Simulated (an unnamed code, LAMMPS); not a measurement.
**Relaxing Zn23Cd16S39 with crystalline order left by the classical run (78 atoms)**

How does Zn23Cd16S39 with crystalline order left by the classical run (78 atoms) relax, and what do bonds, charges and levels look like afterwards?

Method: Kohn-Sham DFT, revPBE, PAW (set soft_2), plane waves, in the unnamed code.

## (1) The structure

The cell holds 78 atoms: 23 Zn, 16 Cd and 39 S. Its edges and angles: a = 12.226 Å, b = 12.226 Å, c = 12.226 Å, α = 90.0°, β = 90.0°, γ = 90.0°. 78 atoms (23 Zn, 16 Cd, 39 S) placed at random at 4.14 g/cm³, melted at 2500 K for 10 ps at fixed volume with the Stillinger-Weber II-VI potential (Zhou et al., Phys. Rev. B 88, 085309 (2013)). Quenched from 2500 K to 500 K at 5 K/ps and fixed volume, held 5 ps.

What the set-up can't give: The quench rate of 5 K/ps is many orders above laboratory rates, so the cell is likely richer in defects and strain than a real sample. The starting topology of bonds comes from the classical model. Only the Γ point is sampled, in a cell whose shortest periodic width is 12 Å.

## (2) Making the structure

A classical potential supplies the starting structure, since it reaches far longer times than DFT.

This step: classical MD, Stillinger-Weber II-VI potential (Zhou et al., Phys. Rev. B 88, 085309 (2013)) (LAMMPS 22 Jul 2025 - Update 4).

The input, in.lmp:

```
# melt-quench of Zn23Cd16S39
units metal
atom_style atomic
boundary p p p
region box block 0 12.2258 0 12.2258 0 12.2258
create_box 3 box
mass 1 65.3800   # Zn
mass 2 112.4140   # Cd
mass 3 32.0600   # S
create_atoms 1 random 23 225607 NULL overlap 2.06 maxtry 2000
create_atoms 2 random 16 225614 NULL overlap 2.06 maxtry 2000
create_atoms 3 random 39 225621 NULL overlap 2.06 maxtry 2000
pair_style sw
pair_coeff * * CdTeZnSeHgS0.sw Zn Cd S
neigh_modify delay 0 every 1 check yes
thermo_style custom step time temp pe press density
thermo_modify norm yes
timestep 0.001
thermo 100
min_style cg
minimize 1e-4 1e-4 200 2000
reset_timestep 0
velocity all create 2500 225608 mom yes dist gaussian
fix lim all nve/limit 0.05
fix lan all langevin 2500 2500 0.1 225609 zero yes
thermo 500
run 1000 post no
unfix lim
unfix lan
thermo 1666
fix md all nvt temp 2500 2500 0.1
run 10000 post no
unfix md
thermo 40000
fix md all nvt temp 2500 500 0.1
run 400000 post no
unfix md
thermo 2500
fix md all nvt temp 500 500 0.1
run 5000 post no
unfix md
write_dump all custom glass.dump id type xs ys zs modify sort id
```

Launch:

```sh
lmp -in in.lmp -log none -nocite
```

Numbers of over 12 decimals in the logs are rounded to 6 here.

The log of the run:

```text
LAMMPS (22 Jul 2025 - Update 4)
Created orthogonal box = (0 0 0) to (12.2258 12.2258 12.2258)
Created 23 atoms
Created 16 atoms
Created 39 atoms
   Step          Time           Temp          PotEng         Press         Density
         0   0              0              0.90932866     660643.42      4.1370104
        82   0.082          0             -2.3458282      2165.7476      4.1370104
Minimization stats:
  Stopping criterion = energy tolerance
  Energy initial, next-to-last, final =
     0.909328660650868  -2.34561597914755  -2.34582817859177
  Force two-norm initial, final = 138.6287 0.53235088
  Iterations, force evaluations = 82 112
   Step          Time           Temp          PotEng         Press         Density
         0   0              2500          -2.3458282      16709.705      4.1370104
       500   0.5            2153.4878     -1.9628774      80291.852      4.1370104
      1000   1              2646.5277     -2.0127055      57065.766      4.1370104
   Step          Time           Temp          PotEng         Press         Density
      1000   1              2646.5277     -2.0127055      57065.763      4.1370104
      1666   1.666          2552.2783     -2.0234656      41211.342      4.1370104
      3332   3.332          2435.0448     -1.9629317      47365.023      4.1370104
      4998   4.998          2703.9349     -2.0285487      48636.319      4.1370104
      6664   6.664          2835.7513     -2.0140293      48307.392      4.1370104
      8330   8.33           3142.0092     -2.0219729      61620.742      4.1370104
      9996   9.996          2645.6825     -2.0873504      60606.812      4.1370104
[... 1 line left out ...]
   Step          Time           Temp          PotEng         Press         Density
[... 12 lines left out ...]
   Step          Time           Temp          PotEng         Press         Density
    411000   411            446.63669     -2.6510931      7293.3678      4.1370104
    412500   412.5          518.88124     -2.6429748      2146.3213      4.1370104
    415000   415            454.64134     -2.6500594      10477.679      4.1370104
    416000   416            533.30116     -2.6498012      5142.0892      4.1370104
```

## (3) Single point at the start

A single point comes first, to see the forces before anything moves.

The input, input.yaml:

```yaml
crystal:
  lattice:
    - [12.2258, 0.0, 0.0]
    - [0.0, 12.2258, 0.0]
    - [0.0, 0.0, 12.2258]
  atoms:
    - { symbol: Zn, position: [0.12058, 0.63513, 0.03336] }
    - { symbol: Zn, position: [0.62654, 0.24576, 0.42232] }
    - { symbol: Zn, position: [0.65693, 0.3896, 0.15984] }
    - { symbol: Zn, position: [0.59663, 0.08565, 0.68066] }
    - { symbol: Zn, position: [0.95865, 0.93907, 0.05594] }
    - { symbol: Zn, position: [0.29058, 0.89596, 0.10307] }
    - { symbol: Zn, position: [0.40898, 0.63303, 0.9026] }
    - { symbol: Zn, position: [0.52067, 0.31836, 0.87301] }
    - { symbol: Zn, position: [0.7884, 0.31655, 0.71817] }
    - { symbol: Zn, position: [0.39804, 0.47394, 0.36967] }
    - { symbol: Zn, position: [0.02351, 0.91251, 0.27866] }
    - { symbol: Zn, position: [0.54283, 0.71139, 0.19449] }
    - { symbol: Zn, position: [0.85487, 0.65356, 0.21714] }
    - { symbol: Zn, position: [0.80072, 0.50045, 0.46869] }
    - { symbol: Zn, position: [0.11118, 0.51009, 0.33342] }
    - { symbol: Zn, position: [0.92066, 0.34909, 0.01802] }
    - { symbol: Zn, position: [0.99402, 0.73696, 0.52339] }
    - { symbol: Zn, position: [0.36483, 0.43454, 0.1259] }
    - { symbol: Zn, position: [0.8581, 0.04139, 0.51362] }
    - { symbol: Zn, position: [0.96233, 0.55794, 0.76826] }
    - { symbol: Zn, position: [0.99196, 0.1207, 0.81574] }
    - { symbol: Zn, position: [0.3362, 0.05827, 0.85632] }
    - { symbol: Zn, position: [0.69332, 0.56679, 0.92546] }
    - { symbol: Cd, position: [0.24702, 0.54834, 0.63581] }
    - { symbol: Cd, position: [0.59175, 0.9263, 0.00197] }
    - { symbol: Cd, position: [0.21636, 0.18142, 0.26843] }
    - { symbol: Cd, position: [0.81416, 0.86247, 0.77045] }
    - { symbol: Cd, position: [0.37077, 0.25905, 0.58463] }
    - { symbol: Cd, position: [0.39725, 0.81864, 0.6391] }
    - { symbol: Cd, position: [0.14654, 0.82536, 0.81097] }
    - { symbol: Cd, position: [0.6797, 0.76066, 0.47351] }
    - { symbol: Cd, position: [0.16206, 0.003, 0.5521] }
    - { symbol: Cd, position: [0.28883, 0.76751, 0.41163] }
    - { symbol: Cd, position: [0.20773, 0.36384, 0.87383] }
    - { symbol: Cd, position: [0.04548, 0.3056, 0.56101] }
    - { symbol: Cd, position: [0.46808, 0.00015, 0.3911] }
    - { symbol: Cd, position: [0.71846, 0.97939, 0.19888] }
    - { symbol: Cd, position: [0.58564, 0.54338, 0.61414] }
    - { symbol: Cd, position: [0.91911, 0.23984, 0.25801] }
    - { symbol: S, position: [0.04084, 0.47861, 0.92388] }
    - { symbol: S, position: [0.95743, 0.72962, 0.06299] }
    - { symbol: S, position: [0.8464, 0.85028, 0.57816] }
    - { symbol: S, position: [0.51669, 0.38886, 0.49584] }
    - { symbol: S, position: [0.38296, 0.43994, 0.93378] }
    - { symbol: S, position: [0.70984, 0.76258, 0.26456] }
    - { symbol: S, position: [0.72851, 0.1854, 0.57709] }
    - { symbol: S, position: [0.25689, 0.7529, 0.97077] }
    - { symbol: S, position: [0.64793, 0.43969, 0.79155] }
    - { symbol: S, position: [0.26377, 0.94804, 0.71184] }
    - { symbol: S, position: [0.58798, 0.11805, 0.2753] }
    - { symbol: S, position: [0.79583, 0.50565, 0.09088] }
    - { symbol: S, position: [0.83302, 0.22402, 0.88273] }
    - { symbol: S, position: [0.14176, 0.02211, 0.13184] }
    - { symbol: S, position: [0.00262, 0.11299, 0.61918] }
    - { symbol: S, position: [0.4291, 0.63247, 0.71093] }
    - { symbol: S, position: [0.16211, 0.14907, 0.91444] }
    - { symbol: S, position: [0.62048, 0.25305, 0.0301] }
    - { symbol: S, position: [0.40781, 0.02998, 0.03157] }
    - { symbol: S, position: [0.07232, 0.3213, 0.36153] }
    - { symbol: S, position: [0.08962, 0.66871, 0.6872] }
    - { symbol: S, position: [0.40789, 0.83878, 0.2614] }
    - { symbol: S, position: [0.25335, 0.56985, 0.44232] }
    - { symbol: S, position: [0.51663, 0.51146, 0.21607] }
    - { symbol: S, position: [0.94146, 0.59954, 0.38262] }
    - { symbol: S, position: [0.7452, 0.35271, 0.33491] }
    - { symbol: S, position: [0.11069, 0.85627, 0.43279] }
    - { symbol: S, position: [0.88133, 0.04286, 0.31946] }
    - { symbol: S, position: [0.6882, 0.02742, 0.83935] }
    - { symbol: S, position: [0.56794, 0.7026, 0.99468] }
    - { symbol: S, position: [0.83619, 0.67078, 0.85364] }
    - { symbol: S, position: [0.18747, 0.50744, 0.15906] }
    - { symbol: S, position: [0.29756, 0.11703, 0.45154] }
    - { symbol: S, position: [0.9041, 0.43829, 0.62742] }
    - { symbol: S, position: [0.21448, 0.35439, 0.67511] }
    - { symbol: S, position: [0.45052, 0.1801, 0.75638] }
    - { symbol: S, position: [0.39256, 0.23855, 0.15149] }
    - { symbol: S, position: [0.55431, 0.92662, 0.55583] }
    - { symbol: S, position: [0.97818, 0.93338, 0.86478] }
kpoints:
  mp_grid: { grid: [1, 1, 1] }
hamiltonian:
  xc: revpbe
scf:
  occupations: { method: fermi_dirac, width: 0.05 }
output:
  forces: true
```

Launch:

```sh
dft run input.yaml --threads 4 --pin off --max-ram 8192MiB --backend cpu --events-out ev --progress --plain --runs-dir out
```

The log of the run:

```text
Engine: dft, x86_64-unknown-linux-gnu
Pseudopotentials: kind: paw
Pseudopotential: Zn, paw, valence charge 12, recommended cutoff 420 eV (normal), Zn.paw
Pseudopotential: Cd, paw, valence charge 20, recommended cutoff 420 eV (normal), Cd.paw
Pseudopotential: S, paw, valence charge 6, recommended cutoff 420 eV (normal), S.paw
[... 5 lines on functional and potentials left out ...]
Crystal: 78 atoms, lattice volume = 1827.393 Å³
Basis set: ecut = 420 eV, 35729 PW (Γ), exchange–correlation on 180×180×180 points (8 copies of the dense FFT grid, shifted against one another)
Bands: 493, of which v1, the nominal top of the filled ones, is band 415 counted from 1 (414 counted from 0)
Symmetry: 1 space group operations
Space group: P1 (ITA 1), of the structure as read, at distance tolerance 1.2e-4 Å
k-points: 1
[... 10 lines on functional and potentials left out ...]
Initial density: superposition of atomic densities (neutral atoms: chi_scale 0, normalization atom), corrected by the library's trained network
Initial wavefunctions: pseudopotential atomic-orbital guess
Functional: x = revpbe(κ = 1.245, μ = 0.219515), c = pbe(β = 0.066725)
SCF iter   1: F=—  HF=-243905.898936 eV  |F-HF|=—  |Δ(HF+E_count)|=         —  Δρ=5.30e-3  dr2=1.76e0  ethr=1.77e-3  ⟨swp⟩=6.0  Hψ=1762  notcnv=0  defer=26
preconditioner: auto → LDOS  [insulator: Δε(μ)=0.190 eV  Ē_g=10.240 eV  σ=0.050 eV  W_gap=0.73  n_scr=436 (ndim 8)  ℏωp=23.0 eV  f_vac=0.082  D(μ)=14.08/eV (n_scr^D=56)  ε∞_Penn≈6.1  β→1.0]
SCF iter   2: F=—  HF=-243905.823324 eV  |F-HF|=—  |Δ(HF+E_count)|=   7.56e-2  Δρ=4.69e-3  dr2=7.11e-1  ethr=2.12e-4  ⟨swp⟩=3.0  Hψ=898  notcnv=0  defer=67
SCF iter   3: F=—  HF=-243905.706491 eV  |F-HF|=—  |Δ(HF+E_count)|=   1.17e-1  Δρ=2.06e-3  dr2=1.36e-1  ethr=8.56e-5  ⟨swp⟩=2.0  Hψ=749  notcnv=0  defer=67
SCF iter   4: F=—  HF=-243905.681331 eV  |F-HF|=—  |Δ(HF+E_count)|=   2.52e-2  Δρ=7.27e-4  dr2=2.89e-2  ethr=1.64e-5  ⟨swp⟩=2.0  Hψ=672  notcnv=0  defer=55
automatic band count: iteration 4 solves 481 bands in place of 493: the levels show a gap, and the empty bands left out lie too high to hold charge; the band table lists the bands solved (type scf.n_extra_bands for more)
SCF iter   5: F=—  HF=-243905.679267 eV  |F-HF|=—  |Δ(HF+E_count)|=   2.06e-3  Δρ=3.84e-4  dr2=5.55e-3  ethr=3.48e-6  ⟨swp⟩=4.0  Hψ=940  notcnv=0  defer=67
automatic band count: iteration 5 solves 493 bands in place of 481: the levels no longer show a gap clear of their residuals, so the SCF keeps every band
SCF iter   6: F=—  HF=-243905.678565 eV  |F-HF|=—  |Δ(HF+E_count)|=   7.02e-4  Δρ=2.05e-4  dr2=1.94e-3  ethr=6.68e-7  ⟨swp⟩=2.0  Hψ=799  notcnv=0  defer=67
SCF iter   7: F=—  HF=-243905.678585 eV  |F-HF|=—  |Δ(HF+E_count)|=   2.03e-5  Δρ=1.33e-4  dr2=8.35e-4  ethr=2.34e-7  ⟨swp⟩=2.0  Hψ=659  notcnv=0  defer=67
SCF iter   8: F=—  HF=-243905.678483 eV  |F-HF|=—  |Δ(HF+E_count)|=   1.02e-4  Δρ=8.48e-5  dr2=3.22e-4  ethr=1.01e-7  ⟨swp⟩=2.0  Hψ=659  notcnv=0  defer=67
SCF iter   9: F=—  HF=-243905.678363 eV  |F-HF|=—  |Δ(HF+E_count)|=   1.20e-4  Δρ=4.85e-5  dr2=1.12e-4  ethr=3.88e-8  ⟨swp⟩=2.0  Hψ=740  notcnv=0  defer=67
SCF iter  10: F=—  HF=-243905.678366 eV  |F-HF|=—  |Δ(HF+E_count)|=   2.89e-6  Δρ=2.76e-5  dr2=3.55e-5  ethr=1.35e-8  ⟨swp⟩=2.0  Hψ=658  notcnv=0  defer=67
SCF iter  11: F=—  HF=-243905.681865 eV  |F-HF|=—  |Δ(HF+E_count)|=   3.50e-3  Δρ=1.48e-5  dr2=1.00e-5  ethr=4.28e-9  ⟨swp⟩=2.0  Hψ=659  notcnv=0  defer=67
SCF iter  12: F=—  HF=-243905.681865 eV  |F-HF|=—  |Δ(HF+E_count)|=   4.48e-7  Δρ=7.02e-6  dr2=2.06e-6  ethr=1.21e-9  ⟨swp⟩=2.0  Hψ=661  notcnv=0  defer=67
SCF iter  13: F=—  HF=-243905.681865 eV  |F-HF|=—  |Δ(HF+E_count)|=   5.40e-8  Δρ=3.26e-6  dr2=4.80e-7  ethr=2.49e-10  ⟨swp⟩=2.0  Hψ=739  notcnv=0  defer=67
SCF iter  14: F=—  HF=-243905.681865 eV  |F-HF|=—  |Δ(HF+E_count)|=   1.51e-8  Δρ=1.90e-6  dr2=1.45e-7  ethr=5.79e-11  ⟨swp⟩=2.0  Hψ=742  notcnv=0  defer=67
SCF iter  15: F=-243905.681865 eV  HF=-243905.681865 eV  |F-HF|=3.85e-8  |Δ(HF+E_count)|=   1.69e-9  Δρ=1.11e-6  dr2=4.66e-8  ethr=1.20e-11  ⟨swp⟩=4.0  Hψ=1271  notcnv=0
SCF 1 converged in 15 iterations: F = -243905.681865 eV  dr2 = 4.66e-8
  greatest PAW one-centre occupation: 1.000 electrons in one spin orbital (limit 2), on the Cd atom at site 28 (counted from 0), in its partial waves of l = 0
SCF converged after 15 iterations
Free energy (F): -243905.681865 eV
Harris-Foulkes:  -243905.681865 eV  (|F-HF|=3.85e-8)
Internal energy: -243905.461583 eV  (E = F + TS)
E sigma→0 (E₀):  -243905.571724 eV
Entropy (-TS):   -0.220282 eV (-2.824 meV/atom)
Fermi energy:    6.212003 eV
--- Per-component energies (eV) ---
  E_band       = -8610.011636
  E_kinetic    = 15211.686062
  E_local      = -118991.721772  (includes V_loc(G=0)·N_el)
  E_nonlocal   = 15768.037703
  E_hartree    = 52743.402902
  E_xc         = -9754.552313
  E_vxc        = -8096.056137  (∫ρ·V_xc dr)
  E_paw        = -131080.692532  (= ΣΔE_a)
  E_vpaw       = -17988.774790  (= ΣTr[D̂ρ^β])
  E_aug_tail   = -0.008004  (compensation charges beyond the density's cutoff)
  E_ewald      = -67797.944084
  E_core_change = -3.669545  (= ΣΔE_core)
  E_smearing   = -0.220282  (= −TS)
  E_closure    = -0.000000  (closes the sum)
  Σ components = -243905.681865   (vs F -243905.681865, Δ=0.00e0)
--- Forces (eV/Å), atoms counted from 1 ---
  atom   1  Zn    -0.14137014    -0.48931363     0.23125728
  atom   2  Zn     0.04358036    -0.66978784     0.02399485
  atom   3  Zn     0.21116151     0.01157467    -0.18450173
  atom   4  Zn     0.42026374    -0.32232398     0.22433412
  atom   5  Zn     0.94533037    -0.90759837    -0.41821544
  atom   6  Zn     0.13971425     0.20801363    -0.18275504
  atom   7  Zn     0.00369707     0.10508375     0.64071212
  atom   8  Zn     0.36109736     0.01808749     0.47057825
  atom   9  Zn    -0.16542793     0.06368217     0.33940124
  atom  10  Zn     1.10401887     0.10076407    -0.32320024
  atom  11  Zn     0.38953326     1.07743319    -0.95027691
  atom  12  Zn    -0.29548683    -0.70514903    -0.55265458
  atom  13  Zn     0.47769967    -0.34317005    -0.91437165
  atom  14  Zn     0.05710548    -0.48386589    -0.14137914
[...]
atom  77  S      0.06935730    -0.63232619     0.52586480
  atom  78  S      0.25689219     0.70939663     0.71540925
  max |Σ_I F_I| component: 6.18e-5 eV/Å
```

The job ended after 25 s (4 threads of Intel Xeon Gold 6455B (Sapphire Rapids), shared host; peak memory 2.8 GiB; 88 s of CPU time).

The column dr2 measures how far the density is from self-consistency, as an energy; F and HF (Harris–Foulkes) agree once it is small.

The run gave:

```yaml
free_energy: -243905.6819 eV
free_energy_per_atom: -3126.9959 eV/atom
scf_cycles: 15
r_m_s_force_component: 0.5454 eV/Å
longest_force: 1.941 eV/Å
fermi_energy: 6.212 eV
```

The r.m.s. force component of 0.55 eV/Å sets the starting point.

Neighbours are counted within 3.02 Å (S-Zn), 3.12 Å (S-Cd).

Length of the force by element and coordination:

| element | coordination | atoms | mean length of the force (eV/Å) | spread | least | most |
| --- | --- | --- | --- | --- | --- | --- |
| Cd | all | 16 | 0.905 | 0.374 | 0.273 | 1.53 |
| Cd | 3 | 7 | 0.805 | 0.238 | 0.410 | 1.08 |
| Cd | 4 | 9 | 0.983 | 0.437 | 0.273 | 1.53 |
| S | all | 39 | 0.892 | 0.415 | 0.157 | 1.94 |
| S | 2 | 2 | 0.837 | 0.373 | 0.464 | 1.21 |
| S | 3 | 8 | 1.00 | 0.401 | 0.369 | 1.61 |
| S | 4 | 29 | 0.865 | 0.416 | 0.157 | 1.94 |
| Zn | all | 23 | 0.768 | 0.360 | 0.281 | 1.60 |
| Zn | 3 | 5 | 1.23 | 0.388 | 0.507 | 1.60 |
| Zn | 4 | 18 | 0.641 | 0.223 | 0.281 | 1.09 |

[end of part 1 of 3]

[Logs are printed without paths, hosts, clocks, repeated set-up lines and the standing remarks that a program may print on its own settings, such as how far it seeks lower states.]

[Hosts, paths, dates, database ids (printed as entryN), source tags and the programs' standing remarks are cut or masked in the printed files.]
